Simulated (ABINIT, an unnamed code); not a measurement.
## A GW chain in ABINIT: B2O3 (Cmc2_1)

How does a plane-wave GW calculation on B2O3 (Cmc2_1) run from the first input to the gap?

Calculated with ABINIT 10.8.3; LDA and many-body steps on it, plane waves.

## (1) Set-up

Symmetry: Cmc2_1, No. 36, orthorhombic system. Conventional cell: a = 7.817 Å, b = 4.618 Å, c = 4.133 Å, α = 90.00°, β = 90.00°, γ = 90.00°. Nearest to B lie 4 O at 1.38 to 1.51 Å. Nearest to O lie 2 B at 1.38 Å. Nearest to O lie 3 B at 1.50 to 1.51 Å. Farther neighbours and most contacts between anions are not listed.

The cell and positions are those that the Materials Project relaxed with its own functionals (PBE, PBE+U or r2SCAN), kept fixed.

## (2) Ground state

This step: ABINIT 10.8.3; DFT, LDA, plane waves, norm-conserving pseudopotentials.

The ground-state density comes first.

run.abi reads:

```
acell 3*1.0 Angstrom
rprim 
  3.908652957500 -2.309224812200 0.000000000000
  3.908652957500 2.309224812200 0.000000000000
  0.000000000000 0.000000000000 4.133428500000
ntypat 2
znucl 5 8
natom 10
typat 1 1 1 1 2 2 2 2 2 2
xred 
  0.324448730000 0.005559930000 0.432205470000
  0.675551270000 0.994440070000 0.932205470000
  0.005559930000 0.324448730000 0.932205470000
  0.994440070000 0.675551270000 0.432205470000
  0.245118930000 0.754881070000 0.499814370000
  0.754881070000 0.245118930000 0.999814370000
  0.660523020000 0.921122190000 0.581586350000
  0.339476980000 0.078877810000 0.081586350000
  0.921122190000 0.660523020000 0.081586350000
  0.078877810000 0.339476980000 0.581586350000
pp_dirpath "pseudos"
pseudos "B.upf, O.upf"
ecut 36
ngkpt 6 6 6
nshiftk 1
shiftk 0 0 0
kptopt 1
chksymbreak 0
nband 33
occopt 1
tolvrs 1e-10
nstep 60
prtwf 0
optforces 0
optstress 0
indata_prefix "in"
outdata_prefix "out"
tmpdata_prefix "tmp"
```

Run with:

```
OMP_NUM_THREADS=1 mpirun -n 4 abinit run.abi > log
```

Numbers of over 12 decimals in the logs are rounded to 6 here.

The program printed:

```text
.Version 10.8.3 of ABINIT. v10.8.2 released Aug 2026.

 Symmetries : space group Cm c 2_1 (# 36); Bravais oC (1-face-center ortho.)
================================================================================
 Values of the parameters that define the memory need of the present run
     intxc =       0    ionmov =       0      iscf =       7    lmnmax =       5
     lnmax =       5     mgfft =      48  mpssoang =       3    mqgrid =    3001
     natom =      10  nloc_mem =       1    nspden =       1   nspinor =       1
    nsppol =       1      nsym =       4    n1xccc =    2501    ntypat =       2
    occopt =       1   xclevel =       1
-    mband =          33        mffmem =           1         mkmem =          13
       mpw =        5220          nfft =      103680          nkpt =          52
================================================================================
  Rough estimation (10% accuracy) of disk space for files :
================================================================================

--------------------------------------------------------------------------------
------------- Echo of variables that govern the present computation ------------
--------------------------------------------------------------------------------
 -outvars: echo values of preprocessed input variables --------
            acell      1.8897261259E+00  1.8897261259E+00  1.8897261259E+00 Bohr

      chksymbreak           0
             ecut      3.60000000E+01 Hartree
-          fftalg         312

              ixc       -1012
              kpt      0.00000000E+00  0.00000000E+00  0.00000000E+00
                       1.66666667E-01  0.00000000E+00  0.00000000E+00
                       3.33333333E-01  0.00000000E+00  0.00000000E+00
                       5.00000000E-01  0.00000000E+00  0.00000000E+00
                       1.66666667E-01  1.66666667E-01  0.00000000E+00
                       3.33333333E-01  1.66666667E-01  0.00000000E+00
                       5.00000000E-01  1.66666667E-01  0.00000000E+00
                      -3.33333333E-01  1.66666667E-01  0.00000000E+00
                      -1.66666667E-01  1.66666667E-01  0.00000000E+00
   [... 39 further rows ...]
                       3.33333333E-01  3.33333333E-01  5.00000000E-01
                       5.00000000E-01  3.33333333E-01  5.00000000E-01
                       outvar_i_n : Printing only first  50 k-points.
         kptrlatt        6    0    0      0    6    0      0    0    6
          kptrlen      4.68662870E+01
P           mkmem          13
            natom          10
            nband          33
            ngfft          48      48      45
             nkpt          52
            nstep          60
             nsym           4
           ntypat           2
              occ      2.000000  2.000000  2.000000  2.000000  2.000000  2.000000
                       2.000000  2.000000  2.000000  2.000000  2.000000  2.000000
                       2.000000  2.000000  2.000000  2.000000  2.000000  2.000000
                       2.000000  2.000000  2.000000  2.000000  2.000000  2.000000
                       0.000000  0.000000  0.000000  0.000000  0.000000  0.000000
[...]
optforces           0
        optstress           0
            prtwf           0
            rprim      3.9086529575E+00 -2.3092248122E+00  0.0000000000E+00
[...]
spgroup          36

           tolvrs      1.00000000E-10

             xred      3.2444873000E-01  5.5599300000E-03  4.3220547000E-01
[...]
znucl        5.00000    8.00000

================================================================================

 chkinp: Checking input parameters for consistency.

================================================================================
== DATASET  1 ==================================================================
-   mpi_nproc: 4, omp_nthreads: 1 (-1 if OMP is not activated)

--- !DatasetInfo
iteration_state: {dtset: 1, }
dimensions: {natom: 10, nkpt: 52, mband: 33, nsppol: 1, nspinor: 1, nspden: 1, mpw: 5220, }
cutoff_energies: {ecut:  36.0, pawecutdg:  -1.0, }
electrons: {nelect:   4.80000000E+01, charge:   0.00000000E+00, occopt:   1.00000000E+00, tsmear:   1.00000000E-02, }

 Real(R)+Recip(G) space primitive vectors, cartesian coordinates (Bohr,Bohr^-1):
 R(1)=  7.3862836 -4.3638025  0.0000000  G(1)=  0.0676930 -0.1145790  0.0000000
 R(2)=  7.3862836  4.3638025  0.0000000  G(2)=  0.0676930  0.1145790  0.0000000
 R(3)=  0.0000000  0.0000000  7.8110478  G(3)=  0.0000000  0.0000000  0.1280238
 Unit cell volume ucvol=  5.0353580E+02 bohr^3
 Angles (23,13,12)=  9.00000000E+01  9.00000000E+01  6.11490279E+01 degrees

 getcut: wavevector=  0.0000  0.0000  0.0000  ngfft=  48  48  45
         ecut(hartree)=     36.000   => boxcut(ratio)=   2.07192

--- Pseudopotential description ------------------------------------------------
- B Generated using ONCVPSP code by D. R. Hamann
-  5.00000   3.00000  180309                  znucl, zion, pspdat
12 -1012 1 -1 1498                            pspcod,pspxc,lmax,lloc,mmax
     nproj     2     2     0
  pspatm : epsatm=    3.19369156
         --- l  ekb(1:nproj) -->
[...]
pspatm: atomic psp has been read  and splines computed

- O Generated using ONCVPSP code by D. R. Hamann
-  8.00000   6.00000  201201                  znucl, zion, pspdat
12 -1012 2 -1 926                             pspcod,pspxc,lmax,lloc,mmax
     nproj     2     2     1
  pspatm : epsatm=    6.27558587
         --- l  ekb(1:nproj) -->
[...]
2   -1.033686
 pspatm: atomic psp has been read  and splines computed

   2.42055751E+03                                ecore*ucvol(ha*bohr**3)
--------------------------------------------------------------------------------

_setup2: Arith. and geom. avg. npw (full set) are    5194.921    5194.910

================================================================================

--- !BeginCycle
iteration_state: {dtset: 1, }
solver: {iscf: 7, nstep: 60, nline: 4, wfoptalg: 0, }
tolerances: {tolvrs: 1.00E-10, }

     iter   Etot(hartree)      deltaE(h)  residm     vres2
 ETOT  1  -110.96869546548    -1.110E+02 9.665E-02 6.837E+02
 ETOT  2  -111.08067289934    -1.120E-01 1.999E-02 5.198E+02
 ETOT  3  -111.31258416759    -2.319E-01 9.511E-03 7.012E+00
 ETOT  4  -111.31447830163    -1.894E-03 5.284E-03 9.852E-01
 ETOT  5  -111.31477742217    -2.991E-04 1.344E-03 7.458E-02
 ETOT  6  -111.31479200591    -1.458E-05 1.305E-03 4.170E-04
 ETOT  7  -111.31479204614    -4.023E-08 8.517E-04 8.073E-05
 ETOT  8  -111.31479205550    -9.358E-09 7.458E-04 8.252E-06
 ETOT  9  -111.31479205677    -1.271E-09 4.494E-04 7.712E-08
 ETOT 10  -111.31479205678    -1.087E-11 3.808E-04 2.284E-09
 ETOT 11  -111.31479205678    -4.263E-14 3.057E-04 7.737E-11

 At SCF step   11       vres2   =  7.74E-11 < tolvrs=  1.00E-10 =>converged.

--- !ResultsGS
iteration_state: {dtset: 1, }
comment   : Summary of ground state results
lattice_vectors:
- [  7.3862836,  -4.3638025,   0.0000000, ]
- [  7.3862836,   4.3638025,   0.0000000, ]
- [  0.0000000,   0.0000000,   7.8110478, ]
lattice_lengths: [   8.57904,    8.57904,    7.81105, ]
lattice_angles: [ 90.000,  90.000,  61.149, ] # degrees, (23, 13, 12)
lattice_volume:   5.0353580E+02
convergence: {deltae: -4.263E-14, res2:  7.737E-11, residm:  3.057E-04, diffor:  0.000E+00, }
etotal    :  -1.11314792E+02
entropy   :   0.00000000E+00
fermie    :   1.05660548E-01
cartesian_stress_tensor: null
pressure_GPa: null
xred      :
- [  3.2445E-01,   5.5599E-03,   4.3221E-01,  B]
- [  6.7555E-01,   9.9444E-01,   9.3221E-01,  B]
- [  5.5599E-03,   3.2445E-01,   9.3221E-01,  B]
- [  9.9444E-01,   6.7555E-01,   4.3221E-01,  B]
- [  2.4512E-01,   7.5488E-01,   4.9981E-01,  O]
- [  7.5488E-01,   2.4512E-01,   9.9981E-01,  O]
- [  6.6052E-01,   9.2112E-01,   5.8159E-01,  O]
- [  3.3948E-01,   7.8878E-02,   8.1586E-02,  O]
- [  9.2112E-01,   6.6052E-01,   8.1586E-02,  O]
- [  7.8878E-02,   3.3948E-01,   5.8159E-01,  O]
cartesian_forces: null
force_length_stats: {min: null, max: null, mean: null, }

 Integrated electronic density in atomic spheres:
 ------------------------------------------------
 Atom  Sphere_radius  Integrated_density
[...]
================================================================================

 ----iterations are completed or convergence reached----

 Mean square residual over all n,k,spin=   17.622E-07; max=  30.572E-05
 reduced coordinates (array xred) for   10 atoms
[...]
0.754881070000      0.245118930000      0.999814370000
       0.660523020000      0.921122190000      0.581586350000
       0.339476980000      0.078877810000      0.081586350000
       0.921122190000      0.660523020000      0.081586350000
       0.078877810000      0.339476980000      0.581586350000
 rms dE/dt=  0.0000E+00; max dE/dt=  0.0000E+00; dE/dt below (all hartree)
    1       0.000000000000      0.000000000000      0.000000000000
    2       0.000000000000      0.000000000000      0.000000000000
    3       0.000000000000      0.000000000000      0.000000000000
    4       0.000000000000      0.000000000000      0.000000000000
    5       0.000000000000      0.000000000000      0.000000000000
    6       0.000000000000      0.000000000000      0.000000000000
    7       0.000000000000      0.000000000000      0.000000000000
    8       0.000000000000      0.000000000000      0.000000000000
    9       0.000000000000      0.000000000000      0.000000000000
   10       0.000000000000      0.000000000000      0.000000000000

 cartesian coordinates (angstrom) at end:
[...]
6      3.908653    -1.177155     4.132661
    7      6.182102     0.601782     2.403946
    8      1.635204    -0.601782     0.337231
    9      6.182102    -0.601782     0.337231
   10      1.635204     0.601782     2.403946
 length scales=  1.889726125908  1.889726125908  1.889726125908 bohr
              =  1.000000000000  1.000000000000  1.000000000000 angstroms
 prteigrs : about to open file out_EIG
 Fermi (or HOMO) energy (hartree) =   0.10566   Average Vxc (hartree)=  -0.43146
 Eigenvalues (hartree) for nkpt=  52  k points:
 kpt#   1, nband= 33, wtk=  0.00463, kpt=  0.0000  0.0000  0.0000 (reduced coord)
  -0.69597   -0.58491   -0.58039   -0.57191   -0.53952   -0.53546   -0.26114   -0.24631
  -0.23927   -0.18659   -0.16681   -0.14537   -0.10812   -0.10397   -0.07291   -0.04546
   0.03750    0.03837    0.04877    0.05233    0.05254    0.08144    0.09392    0.09495
   0.41562    0.43497    0.45461    0.48510    0.49308    0.53790    0.55290    0.56659
   0.58490
 prteigrs : prtvol=0 or 1, do not print more k-points.

--- !EnergyTerms
iteration_state     : {dtset: 1, }
comment             : Components of total free energy in Hartree
kinetic             :  7.62327728460441E+01
hartree             :  3.01282435242574E+01
xc                  : -2.99979851016497E+01
Ewald energy        : -8.09640400273485E+01
psp_core            :  4.80712096805228E+00
local_psp           : -9.46279446035476E+01
non_local_psp       : -1.68929596625887E+01
total_energy        : -1.11314792056781E+02
total_energy_eV     : -3.02902980154812E+03
band_energy         : -9.22899104379074E+00

== END DATASET(S) ==============================================================
================================================================================

 -outvars: echo values of variables after computation  --------
           etotal     -1.1131479206E+02
            nband          33
             nkpt          52
          spgroup          36
 [... the other variables as echoed above ...]

 Calculation completed.
```

It took 85 s on 4 MPI ranks of Intel Xeon 6975P-C (Granite Rapids), shared host; peak memory 0.5 GiB; 5.6 min of CPU time.

This step gave:

```
total energy               : -3029.0298 eV
gap                        : 8.434 eV
k of the valence top       : -0.1667, 0.1667, 0.3333
k of the conduction bottom : 0, 0, 0
least direct gap           : 8.726 eV
```

The gap is indirect, with the least direct gap 0.29 eV higher.

[end of part 1 of 3]

[Paths, hosts, dates, memory and timing lines, banners, echoed tables and standing remarks are left out of the program output.]

[Logs are printed without paths, hosts, clocks, repeated set-up lines and the standing remarks that a program may print on its own settings, such as how far it seeks lower states.]

[Runs of the session that timed out or met a known fault of the program may be left out.]

[Hosts, paths, dates, database ids (printed as entryN), source tags and the programs' standing remarks are cut or masked in the printed files.]

[G0W0 gaps are taken among the corrected bands and points alone; a level outside them can change the order at an edge.]

[Where the unnamed code stands beside ABINIT at settings called matched, ABINIT's density can come from a denser mesh and the files from another edition; pairs whose starting gaps differed by over 0.03 eV were left out, so agreement reads better than it is.]
